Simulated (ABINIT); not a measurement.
Ca2Pb (Fm-3m), treated twice.

```cif
data_structure
_symmetry_space_group_name_H-M 'P 1'
_symmetry_Int_Tables_number 1
_cell_length_a 5.3762
_cell_length_b 5.3762
_cell_length_c 5.3762
_cell_angle_alpha 60.000
_cell_angle_beta 60.000
_cell_angle_gamma 60.000
_cell_volume 109.88
loop_
_atom_site_label
_atom_site_type_symbol
_atom_site_fract_x
_atom_site_fract_y
_atom_site_fract_z
_atom_site_occupancy
Ca1 Ca 0.75000 0.75000 0.75000 1
Ca2 Ca 0.25000 0.25000 0.25000 1
Pb3 Pb 0.00000 0.00000 0.00000 1
```

The cell and positions are those that the Materials Project relaxed with its own functionals (PBE, PBE+U or r2SCAN), kept fixed. Spin-orbit coupling is left out unless a run names it.

The first (ABINIT, G0W0 on LDA, norm-conserving files, 2×2×2 mesh, 99 bands, screening to 122.5 eV, Godby-Needs plasmon pole) moved the gap on the mesh from 0.67 eV to 1.22 eV.

Question: What gap does the second give (ABINIT, one-shot COHSEX on LDA, norm-conserving files, 2×2×2 mesh, 99 bands, screening to 122.5 eV, static)?

1.64 eV, that is +0.42 eV from the first. The static limit lacks the factor Z and usually overshoots.

The 2×2×2 mesh is coarse for this cell, which bears on the long-range parts of exchange and screening.

Where an edge is built on 6p states of lead, bismuth or thallium, scalar-relativistic gaps usually stand too wide, by a few tenths to over one eV.

Measured cost of this study's runs, whether or not they are used above (ABINIT, LDA, Ca2Pb, 3 atoms, k-mesh 2×2×2, cutoff 30 Ha), all on 1 thread of Intel Xeon Platinum 8375C at 2.90GHz (Ice Lake), shared host:

| run | bands | screening cutoff | frequencies | wall time |
| --- | --- | --- | --- | --- |
| states at fixed density | 107 | – | – | 82 s |
| screening | 99 | 4.5 Ha | plasmon pole | 29 s |
| G0W0 self-energy | 99 | 4.5 Ha | plasmon pole | 30 s |
| one-shot COHSEX self-energy | 99 | 4.5 Ha | – | 6.3 s |

Each time is that of one step. Some steps read the files of earlier runs, which need not all be listed here.

[Paths, hosts, dates, memory and timing lines, banners, echoed tables and standing remarks are left out of the program output.]

[Logs are printed without paths, hosts, clocks, repeated set-up lines and the standing remarks that a program may print on its own settings, such as how far it seeks lower states.]

[Runs of the session that timed out or met a known fault of the program may be left out.]

[Hosts, paths, dates, database ids (printed as entryN), source tags and the programs' standing remarks are cut or masked in the printed files.]

[G0W0 gaps are taken among the corrected bands and points alone; a level outside them can change the order at an edge.]

[Where the unnamed code stands beside ABINIT at settings called matched, ABINIT's density can come from a denser mesh and the files from another edition; pairs whose starting gaps differed by over 0.03 eV were left out, so agreement reads better than it is.]
